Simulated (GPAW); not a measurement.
# CdTe (P6_3mc): G0W0 with GPAW, start to end, part 2 of 2

Wanted: ground state, empty states, screening and self-energy for CdTe (P6_3mc).

GPAW 26.7.0; LDA and many-body steps on it, plane waves. Known limits of the many-body steps: not at the basis limit; no spin-orbit coupling; coarse k mesh.

So far. Step 3 (Bands along the symmetry lines): The gap is 0.434 eV, as in the run before at this level. Step 4 (Empty states on the mesh, 3×3×2 mesh, 330 bands): On this mesh the gap is 0.434 eV.

## (5) Screening and self-energy, 3×3×2 mesh, 320 bands, screening to 100 eV

G0W0 replaces the xc potential by the self-energy, built once from these orbitals. Only a window of levels is corrected, while the sums run over the empty bands that the input names.

This step: G0W0 on LDA, plane waves, PAW.

File run.py:

```python
import json
import numpy as np
from gpaw.mpi import world
from gpaw.response.g0w0 import G0W0

gw = G0W0('full.gpw',
    filename='gw',
    kpts=[0],
    bands=(16, 20),
    ecut=100,
    nbands=320,
    integrate_gamma='WS',
    ppa=True)
gw.calculate()
res = {mode: {k: v for k, v in r.items() if k != 'sigma_eskwn'}
       for mode, r in gw.all_results.items()}

if world.rank == 0:
    with open('result.json', 'w') as f:
        json.dump(res, f, default=lambda x: x.tolist())
```

Run with:

```
$ mpirun -n 4 gpaw python run.py
```

Numbers of over 12 decimals in the logs are rounded to 6 here.

Log:

```text
Using integrator: PointIntegrator
FrequencyGridDescriptor(from 0.000+0.000j to 0.000+27.211j eV, 2 points)
Nonperiodic BCs:  [False False False]
Using integrator: PointIntegrator
FrequencyGridDescriptor(from 0.000+0.000j to 0.000+27.211j eV, 2 points)
Nonperiodic BCs:  [False False False]
  ___  _ _ _
 |   || | | |
 | | || | | |
 |__ ||_____|
 |___|

BZ k-points: Symmetries present (total): 6

  [... matrices ...]
18 k-points: 3 x 3 x 2 Monkhorst-Pack grid + [0.000000,0.000000,1/4]
6 k-points in the irreducible part of the Brillouin zone
       k-points in crystal coordinates                weights
   0:     0.00000000    0.00000000    0.00000000          1/18
   1:     0.00000000    0.00000000    0.50000000          1/18
   2:     0.33333333    0.00000000    0.00000000          6/18
   3:     0.33333333    0.00000000    0.50000000          6/18
   4:     0.33333333    0.33333333    0.00000000          2/18
   5:     0.33333333    0.33333333    0.50000000          2/18

Distributing spins, k-points and bands (1 x 1 x 4) over 4 processes
Number of blocks: 1

Quasi particle states:
k-points (IBZ indices): [0]
Band range: (16, 20)
  [... matrices ...]
Computational parameters:
Plane wave cut-off: 100 eV
Number of bands: 320
Coulomb cutoff: None
Broadening: 0.1 eV

fxc modes: GW
Kernel: RPA
Using Godby-Needs plasmon-pole approximation:
  Fitting energy: i*E0, E0 = 1.000 Hartree
Summing all q:

Calculating screened Coulomb potential
No Coulomb truncation
FrequencyGridDescriptor(from 0.000+0.000j to 0.000+27.211j eV, 2 points)
Removing empty qpoint cache files...

Calculating chi0 body with:
    Ground state adapter containing:
    Number of spins: 1
    Number of kpoints: 18
    Number of irreducible kpoints: 6
    Number of completely occupied states: 18
    Number of partially occupied states: 18
    Occupied states memory: 6.328125 M / cpu

    Linear response parametrization:
    q_c: [0.0, 0.0, 0.0]
    Number of frequency points: 2
    Planewave cutoff: 100.0
    Number of bands: 320
    Number of planewaves: 313
    Broadening (eta): 1e-06
    comm.size: 4
    kncomm.size: 4
    blockcomm.size: 1

    Memory estimate of potentially large arrays:
        chi0_wGG: 2.989777 M / cpu
Integrating chi0 body.

Symmetries of q_c:
    Direct symmetries (Uq -> q): 6
    Indirect symmetries (TUq -> q): 6
In total 12 allowed symmetries.

  [... matrices ...]
6 groups of equivalent kpoints. 66.666667% reduction.

Integral kind: response function
Integrating chi0 head and wings.

Symmetries of q_c:
    Direct symmetries (Uq -> q): 6
    Indirect symmetries (TUq -> q): 6
In total 12 allowed symmetries.

  [... matrices ...]
6 groups of equivalent kpoints. 66.666667% reduction.

Integral kind: response function wings

Calculating chi0 body with:
    Ground state adapter containing:
    Number of spins: 1
    Number of kpoints: 18
    Number of irreducible kpoints: 6
    Number of completely occupied states: 18
    Number of partially occupied states: 18
    Occupied states memory: 6.328125 M / cpu

[... the further q-points ...]

Results:
f:      Occupation numbers
eps:     KS-eigenvalues [eV]
vxc:     KS vxc [eV]
exx:     Exact exchange [eV]
sigma:   Self-energies [eV]
dsigma:  Self-energy derivatives
Z:       Renormalization factors
qp:      QP-energies [eV]

k-point 0 (0): (0.000, 0.000, 0.000)                GW
band       f     eps     vxc     exx   sigma  dsigma       Z      qp
                                                                   GW
  16   1.000   3.055 -16.051 -17.801   1.506  -0.274   0.785   2.863
  17   1.000   3.055 -16.051 -17.801   1.506  -0.274   0.785   2.863
  18   0.000   3.489 -13.846  -9.547  -3.433  -0.254   0.798   4.180
  19   0.000   4.496 -12.556  -8.162  -3.705  -0.257   0.796   5.044
```

Wall time 34 s (4 MPI ranks of AMD EPYC 9R45, shared host); peak memory 1.9 GiB; 2.2 min of CPU time.

Numbers from this step:

| Quantity | Value |
| --- | --- |
| G0W0 gap on the points computed | 1.317 eV |
| least direct G0W0 gap on the computed points | 1.317 eV |
| Z at the valence top | 0.7846 |
| Z at the conduction bottom | 0.7976 |
| starting gap on the mesh | 0.4341 eV |
| k of the valence top | 0, 0, 0 |
| k of the conduction bottom | 0, 0, 0 |

The gap on the mesh goes from 0.43 eV to 1.32 eV, a correction of +0.88 eV.

Limits: finite bands, cutoff and mesh; no spin-orbit coupling; coarse k mesh. v1 is the top filled band, c1 the lowest empty one. The levels before and after the correction (eV, zero at the valence-band top of each column):

```
           conduction bottom  valence top
Kohn-Sham               0.43         0.00
     G0W0               1.32         0.00
```

|  | level | energy (eV) |
| --- | --- | --- |
| Kohn-Sham | Γ v2-v1 | 0.000 |
| Kohn-Sham | Γ c1 | 0.434 |
| Kohn-Sham | Γ c2 | 1.440 |
| G0W0 | Γ v2-v1 | 0.000 |
| G0W0 | Γ c1 | 1.317 |
| G0W0 | Γ c2 | 2.181 |

## (6) Where the time went

Times are wall times on 4 MPI ranks of AMD EPYC 9R45, shared host, good to a factor of about two.

| step | time | share | memory (GiB) |
| --- | --- | --- | --- |
| ground state | 6.3 s | 8 % | 0.79 |
| bands along the symmetry lines | 11 s | 15 % | 0.94 |
| empty states on the mesh | 23 s | 31 % | 3.4 |
| screening and self-energy | 34 s | 45 % | 1.9 |

## (7) Results

* LDA gap: 0.43 eV, direct
* G0W0 gap on the mesh: 1.32 eV
* GW settings: 3×3×2 mesh, 320 bands, screening to 100 eV, Godby-Needs plasmon pole
* known limits: not at the basis limit; no spin-orbit coupling; coarse k mesh

In words: G0W0 moves the gap on the mesh from 0.43 eV to 1.32 eV (+0.88 eV), with Z of 0.78 and 0.80 at the edges. Only 1 of the mesh's irreducible points was corrected, so a valley elsewhere could overtake. Bands and cutoff are finite, so the gap is not at the basis limit. The miss can reach some tenths of an eV and take either sign; the mesh is an error of its own. These stock PAW sets were not made for GW; the filled d or f shell of Te lies in the frozen core, which bears on start and correction. In the G0W0 run levels were corrected at 1 k point alone, so a gap called «on the mesh» is the least over those, and an edge elsewhere would be missed. The 3×3×2 mesh is coarse for this cell, which bears on the long-range parts of exchange and screening. The many-body steps are scalar-relativistic: spin-orbit coupling is not in them.

[Paths, hosts, dates, memory and timing lines, banners, echoed tables and standing remarks are left out of the program output.]

[Logs are printed without paths, hosts, clocks, repeated set-up lines and the standing remarks that a program may print on its own settings, such as how far it seeks lower states.]

[Runs of the session that timed out or met a known fault of the program may be left out.]

[Hosts, paths, dates, database ids (printed as entryN), source tags and the programs' standing remarks are cut or masked in the printed files.]
